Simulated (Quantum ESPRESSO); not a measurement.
# Magnetic state of Gd2SeO2 from several starts

Wanted: the moments of Gd2SeO2 and the energy of each order that was tried.

Method: PBE with U = 6 eV on Gd f (atomic projectors); plane waves with SSSP 1.3 efficiency PBE potentials, no spin-orbit coupling, in Quantum ESPRESSO 7.5.

**1. Starting point**

It takes space group P-3m1 (No. 164, trigonal). Conventional cell: a = 3.873 Å, b = 3.873 Å, c = 6.854 Å, α = 90.00°, β = 90.00°, γ = 120.00°. Gd has 4 O at 2.26 to 2.32 Å and 3 Se at 2.99 Å nearest. Nearest to Se lie 6 Gd at 2.99 Å. O has 4 Gd at 2.26 to 2.32 Å nearest. Farther neighbours and most contacts between anions are not listed.

Structure file:

```cif
data_structure
_symmetry_space_group_name_H-M 'P-3m1'
_symmetry_Int_Tables_number 164
_cell_length_a 3.8730
_cell_length_b 3.8730
_cell_length_c 6.8540
_cell_angle_alpha 90.000
_cell_angle_beta 90.000
_cell_angle_gamma 120.000
_cell_volume 89.04
loop_
_atom_site_label
_atom_site_type_symbol
_atom_site_symmetry_multiplicity
_atom_site_Wyckoff_symbol
_atom_site_fract_x
_atom_site_fract_y
_atom_site_fract_z
_atom_site_occupancy
Gd1 Gd 2 d 0.33333 0.66667 0.29000 1
Se1 Se 1 a 0.00000 0.00000 0.00000 1
O1 O 2 d 0.33333 0.66667 0.62000 1
```

The cell comes from the Crystallography Open Database.

**2. Start 1: ferro ++**

The signs are those of the starting moments on the seeded atoms, the atoms that are given a moment.

pw.in reads:

```
&CONTROL
  calculation = 'scf'
  prefix = 'pwscf'
  outdir = './tmp'
  pseudo_dir = './pseudo'
  disk_io = 'nowf'
  tprnfor = .true.
  tstress = .true.
/
&SYSTEM
  ibrav = 0
  celldm(1) = 8
  nat = 5
  ntyp = 3
  ecutwfc = 55
  ecutrho = 440
  nbnd = 44
  occupations = 'smearing'
  smearing = 'fd'
  degauss = 0.00999582
  nspin = 2
  starting_magnetization(1) = 0.3889
  starting_magnetization(2) = 0
  starting_magnetization(3) = 0
/
&ELECTRONS
  conv_thr = 1d-08
  electron_maxstep = 150
  mixing_beta = 0.3
/
ATOMIC_SPECIES
Gd    157.2500 Gd.paw.z_18.atompaw.wentzcovitch.v1.2.upf
Se     78.9710 Se_pbe_v1.uspp.F.UPF
O      15.9990 O.pbe-n-kjpaw_psl.0.1.UPF
CELL_PARAMETERS alat
   0.9148636600845    0.0000000000000    0.0000000000000
  -0.4574318300422    0.7922951706425    0.0000000000000
   0.0000000000000    0.0000000000000    1.6190228572731
ATOMIC_POSITIONS crystal
Gd      0.3333333333    0.6666666667    0.2900000000
Gd      0.6666666667    0.3333333333    0.7100000000
Se      0.0000000000    0.0000000000    0.0000000000
O       0.3333333333    0.6666666667    0.6200000000
O       0.6666666667    0.3333333333    0.3800000000
K_POINTS automatic
6 6 6 0 0 0
HUBBARD {atomic}
U Gd-4f 6.0000
```

On the command line:

```
OMP_NUM_THREADS=1 mpirun -n 4 pw.x -nk 4 -in pw.in > pw.out
```

Log:

```text
Program PWSCF v.7.5 starts

     file Gd.paw.z_18.atompaw.wentzcovitch.v1.2.upf: wavefunction(s)  6S 0P 5D 0D 4F 0F renormalized
     file O.pbe-n-kjpaw_psl.0.1.UPF: wavefunction(s)  2P renormalized
     Message from routine setup:
     using ibrav=0 with symmetry is DISCOURAGED, use correct ibrav instead

     K-points division:     npool     =       4
     Subspace diagonalization in iterative solution of the eigenvalue problem:

     G-vector sticks info
     --------------------
     sticks:   dense  smooth     PW     G-vecs:    dense   smooth      PW
     Sum        1627     817    241                93729    33109    5277

     Using Slab Decomposition

     bravais-lattice index     =            0
     lattice parameter (alat)  =       8.0000  a.u.
     unit-cell volume          =     600.8504 (a.u.)^3
     number of atoms/cell      =            5
     number of atomic types    =            3
     number of electrons       =        54.00
     number of Kohn-Sham states=           44
     kinetic-energy cutoff     =      55.0000  Ry
     charge density cutoff     =     440.0000  Ry
     scf convergence threshold =      1.0E-08
     mixing beta               =       0.3000
     number of iterations used =            8  plain     mixing
     Exchange-correlation= SLA  PW   PBX  PBC
                           (   1   4   3   4   0   0   0)
     Hubbard projectors: atomic
     Hubbard parameters of DFT+U (Dudarev formulation) in eV:
     U(Gd-4f) =  6.0000

     Internal variables: lda_plus_u =T, lda_plus_u_kind = 0

     Internal variables: orbital_resolved =F, hub_pot_fix =F, apply_U = F

     celldm(1)=   8.000000  celldm(2)=   0.000000  celldm(3)=   0.000000
     celldm(4)=   0.000000  celldm(5)=   0.000000  celldm(6)=   0.000000

     crystal axes: (cart. coord. in units of alat)
               a(1) = (   0.914864   0.000000   0.000000 )
               a(2) = (  -0.457432   0.792295   0.000000 )
               a(3) = (   0.000000   0.000000   1.619023 )

     reciprocal axes: (cart. coord. in units 2 pi/alat)
               b(1) = (  1.093059  0.631078 -0.000000 )
               b(2) = (  0.000000  1.262156  0.000000 )
               b(3) = (  0.000000 -0.000000  0.617657 )

     PseudoPot. # 1 for Gd read from file:
     Gd.paw.z_18.atompaw.wentzcovitch.v1.2.upf
     Pseudo is Projector augmented-wave + core cor, Zval = 18.0
     Generated using ATOMPAW code
     Shape of augmentation charge: BESSEL
     Using radial grid of 1110 points,  8 beta functions with:
                l(1) =   0
                l(2) =   0
                l(3) =   1
                l(4) =   1
                l(5) =   2
                l(6) =   2
                l(7) =   3
                l(8) =   3
     Q(r) pseudized with 0 coefficients

     PseudoPot. # 2 for Se read from file:
     Se_pbe_v1.uspp.F.UPF
     Pseudo is Ultrasoft + core correction, Zval =  6.0
     Generated by new atomic code, or converted to UPF format
     Using radial grid of  877 points,  6 beta functions with:
                l(1) =   0
                l(2) =   0
                l(3) =   1
                l(4) =   1
                l(5) =   2
                l(6) =   2
     Q(r) pseudized with  8 coefficients,  rinner =    1.300   1.300   1.300
                                                       1.300   1.300

     PseudoPot. # 3 for O  read from file:
     O.pbe-n-kjpaw_psl.0.1.UPF
     Pseudo is Projector augmented-wave + core cor, Zval =  6.0
     Generated using "atomic" code by A. Dal Corso  v.5.0.99 svn rev. 10869
     Shape of augmentation charge: BESSEL
     Using radial grid of 1095 points,  4 beta functions with:
                l(1) =   0
                l(2) =   0
                l(3) =   1
                l(4) =   1
     Q(r) pseudized with 0 coefficients

     atomic species   valence    mass     pseudopotential
     Gd               18.00   157.25000     Gd( 1.00)
     Se                6.00    78.97100     Se( 1.00)
     O                 6.00    15.99900     O ( 1.00)

     Starting magnetic structure
     atomic species   magnetization
     Gd              0.389
     Se              0.000
     O               0.000

     12 Sym. Ops., with inversion, found

   Cartesian axes

     site n.     atom                  positions (alat units)
         1        Gd     tau(   1) = (  -0.0000000   0.5281968   0.4695166  )
         2        Gd     tau(   2) = (   0.4574318   0.2640984   1.1495062  )
         3        Se     tau(   3) = (   0.0000000   0.0000000   0.0000000  )
         4        O      tau(   4) = (  -0.0000000   0.5281968   1.0037942  )
         5        O      tau(   5) = (   0.4574318   0.2640984   0.6152287  )

     number of k points=    34  Fermi-Dirac smearing, width (Ry)=  0.0100
                       cart. coord. in units 2pi/alat
        k(    1) = (   0.0000000   0.0000000   0.0000000), wk =   0.0046296
        k(    2) = (   0.0000000   0.0000000   0.1029428), wk =   0.0092593
        k(    3) = (   0.0000000   0.0000000   0.2058855), wk =   0.0092593
        k(    4) = (   0.0000000   0.0000000  -0.3088283), wk =   0.0046296
        k(    5) = (   0.0000000   0.2103593   0.0000000), wk =   0.0277778
        [... 29 further k-points ...]

     Dense  grid:    93729 G-vectors     FFT dimensions: (  50,  50,  90)

     Smooth grid:    33109 G-vectors     FFT dimensions: (  36,  36,  64)

     Generating pointlists ...
     new r_m :   0.2204 (alat units)  1.7631 (a.u.) for type    1
     new r_m :   0.2915 (alat units)  2.3321 (a.u.) for type    2
     new r_m :   0.2204 (alat units)  1.7631 (a.u.) for type    3

     Initial potential from superposition of free atoms

     starting charge      53.9896, renormalised to      54.0000

     STARTING HUBBARD OCCUPATIONS:

     =================== HUBBARD OCCUPATIONS ===================
     ------------------------ ATOM    1 ------------------------
     Tr[ns(  1)] (up, down, total) =   7.00000  0.00000  7.00000
     Atomic magnetic moment for atom   1 =   7.00000
     [... lines left out ...]
     ------------------------ ATOM    2 ------------------------
     Tr[ns(  2)] (up, down, total) =   7.00000  0.00000  7.00000
     Atomic magnetic moment for atom   2 =   7.00000
     [... lines left out ...]
     Number of occupied Hubbard levels =   14.0000

     Atomic wfc used for Hubbard projectors are NOT orthogonalized

     Starting wfcs are   76 randomized atomic wfcs
     Checking if some PAW data can be deallocated...

     Self-consistent Calculation

     iteration #  1     ecut=    55.00 Ry     beta= 0.30
     Davidson diagonalization with overlap
     ethr =  1.00E-02,  avg # of iterations =  2.2

     =================== HUBBARD OCCUPATIONS ===================
     ------------------------ ATOM    1 ------------------------
     Tr[ns(  1)] (up, down, total) =   7.00002  0.04423  7.04425
     Atomic magnetic moment for atom   1 =   6.95579
     [... lines left out ...]
     ------------------------ ATOM    2 ------------------------
     Tr[ns(  2)] (up, down, total) =   7.00002  0.04423  7.04425
     Atomic magnetic moment for atom   2 =   6.95579
     [... lines left out ...]
     Number of occupied Hubbard levels =   14.0885

     total energy              =   -1495.19348655 Ry
     estimated scf accuracy    <       1.78818382 Ry

     total magnetization       =    14.00 Bohr mag/cell
     absolute magnetization    =    14.52 Bohr mag/cell

     iteration #  2     ecut=    55.00 Ry     beta= 0.30
     Davidson diagonalization with overlap
     ethr =  3.31E-03,  avg # of iterations =  2.0

     total energy              =   -1495.58514525 Ry
     estimated scf accuracy    <       0.29984180 Ry

     total magnetization       =    14.00 Bohr mag/cell
     absolute magnetization    =    14.63 Bohr mag/cell

     iteration #  3     ecut=    55.00 Ry     beta= 0.30
     Davidson diagonalization with overlap
     ethr =  5.55E-04,  avg # of iterations =  1.7

     total energy              =   -1495.71024464 Ry
     estimated scf accuracy    <       0.14235415 Ry

     total magnetization       =    14.00 Bohr mag/cell
     absolute magnetization    =    14.54 Bohr mag/cell

     [... further iterations left out ...]

     iteration #  9     ecut=    55.00 Ry     beta= 0.30
     Davidson diagonalization with overlap
     ethr =  1.08E-08,  avg # of iterations =  3.0

     total energy              =   -1495.71895674 Ry
     estimated scf accuracy    <       0.00000166 Ry

     total magnetization       =    14.00 Bohr mag/cell
     absolute magnetization    =    14.26 Bohr mag/cell

     iteration # 10     ecut=    55.00 Ry     beta= 0.30
     Davidson diagonalization with overlap
     ethr =  3.08E-09,  avg # of iterations =  3.8

     total energy              =   -1495.71895761 Ry
     estimated scf accuracy    <       0.00000027 Ry

     total magnetization       =    14.00 Bohr mag/cell
     absolute magnetization    =    14.26 Bohr mag/cell

     iteration # 11     ecut=    55.00 Ry     beta= 0.30
     Davidson diagonalization with overlap
     ethr =  4.94E-10,  avg # of iterations =  3.3

     total energy              =   -1495.71895767 Ry
     estimated scf accuracy    <       0.00000006 Ry

     total magnetization       =    14.00 Bohr mag/cell
     absolute magnetization    =    14.26 Bohr mag/cell

     iteration # 12     ecut=    55.00 Ry     beta= 0.30
     Davidson diagonalization with overlap
     ethr =  1.09E-10,  avg # of iterations =  3.6

     Magnetic moment per site  (integrated on atomic sphere of radius R)
     atom   1 (R=0.220)  charge= 13.6609  magn=  6.8426
     atom   2 (R=0.220)  charge= 13.6609  magn=  6.8426
     atom   3 (R=0.292)  charge=  5.1263  magn= -0.0375
     atom   4 (R=0.220)  charge=  6.0862  magn= -0.0411
     atom   5 (R=0.220)  charge=  6.0862  magn= -0.0411

     End of self-consistent calculation

     =================== HUBBARD OCCUPATIONS ===================
     ------------------------ ATOM    1 ------------------------
     Tr[ns(  1)] (up, down, total) =   7.00156  0.06186  7.06342
     Atomic magnetic moment for atom   1 =   6.93970
     [... lines left out ...]
     ------------------------ ATOM    2 ------------------------
     Tr[ns(  2)] (up, down, total) =   7.00156  0.06186  7.06342
     Atomic magnetic moment for atom   2 =   6.93970
     [... lines left out ...]
     Number of occupied Hubbard levels =   14.1268

     [... lines left out ...]
     the Fermi energy is    12.5557 ev

!    total energy              =   -1495.71895769 Ry
     estimated scf accuracy    <          3.6E-09 Ry
     smearing contrib. (-TS)   =      -0.00000584 Ry
     internal energy E=F+TS    =   -1495.71895185 Ry

     The total energy is F=E-TS. E is the sum of the following terms:
     one-electron contribution =    -246.56912119 Ry
     hartree contribution      =     162.23593998 Ry
     xc contribution           =     -92.25954826 Ry
     ewald contribution        =    -368.97061074 Ry
     Hubbard energy            =       0.02631089 Ry
     one-center paw contrib.   =    -950.18192252 Ry

     total magnetization       =    14.00 Bohr mag/cell
     absolute magnetization    =    14.26 Bohr mag/cell

     convergence has been achieved in  12 iterations

     Forces acting on atoms (cartesian axes, Ry/au):

     atom    1 type  1   force =    -0.00000000   -0.00000000   -0.01233714
     atom    2 type  1   force =     0.00000000   -0.00000000    0.01233714
     atom    3 type  2   force =     0.00000000    0.00000000    0.00000000
     atom    4 type  3   force =    -0.00000000    0.00000000    0.02054672
     atom    5 type  3   force =     0.00000000   -0.00000000   -0.02054672

     Total force =     0.033893     Total SCF correction =     0.000339

     Computing stress (Cartesian axis) and pressure

          total   stress  (Ry/bohr**3)                   (kbar)     P=       54.34
   0.00034564  -0.00000000   0.00000000           50.85       -0.00        0.00
  -0.00000000   0.00034564   0.00000000           -0.00       50.85        0.00
   0.00000000   0.00000000   0.00041696            0.00        0.00       61.34

=------------------------------------------------------------------------------=
   JOB DONE.
=------------------------------------------------------------------------------=
```

Wall time 2.2 min (4 MPI ranks of Intel Xeon 6975P-C (Granite Rapids), shared host); peak memory 1.6 GiB.

Spin moment in the atom's sphere by atom:

```csv
atom,spin moment in the atom's sphere (μB)
Gd1,6.84
Gd2,6.84
Se3,-0.04
O4,-0.04
O5,-0.04
```

This step gave:

```
smearing term TS       : 7.95e-5 eV
pressure               : 5.434 GPa
magnetization          : 14 μB
absolute magnetization : 14.26 μB
final state            : ferromagnetic
```

[end of part 1 of 2]

[Logs and program files are shortened in this print: banners, set-up blocks, solver, clock and traceback lines can be left out without a mark of their own.]

[Logs are printed without paths, hosts, clocks, repeated set-up lines and the standing remarks that a program may print on its own settings, such as how far it seeks lower states.]

[Hosts, paths, dates, database ids (printed as entryN), source tags and the programs' standing remarks are cut or masked in the printed files.]

[Where a cell is said to come from a database of computed structures, the database is the Materials Project.]
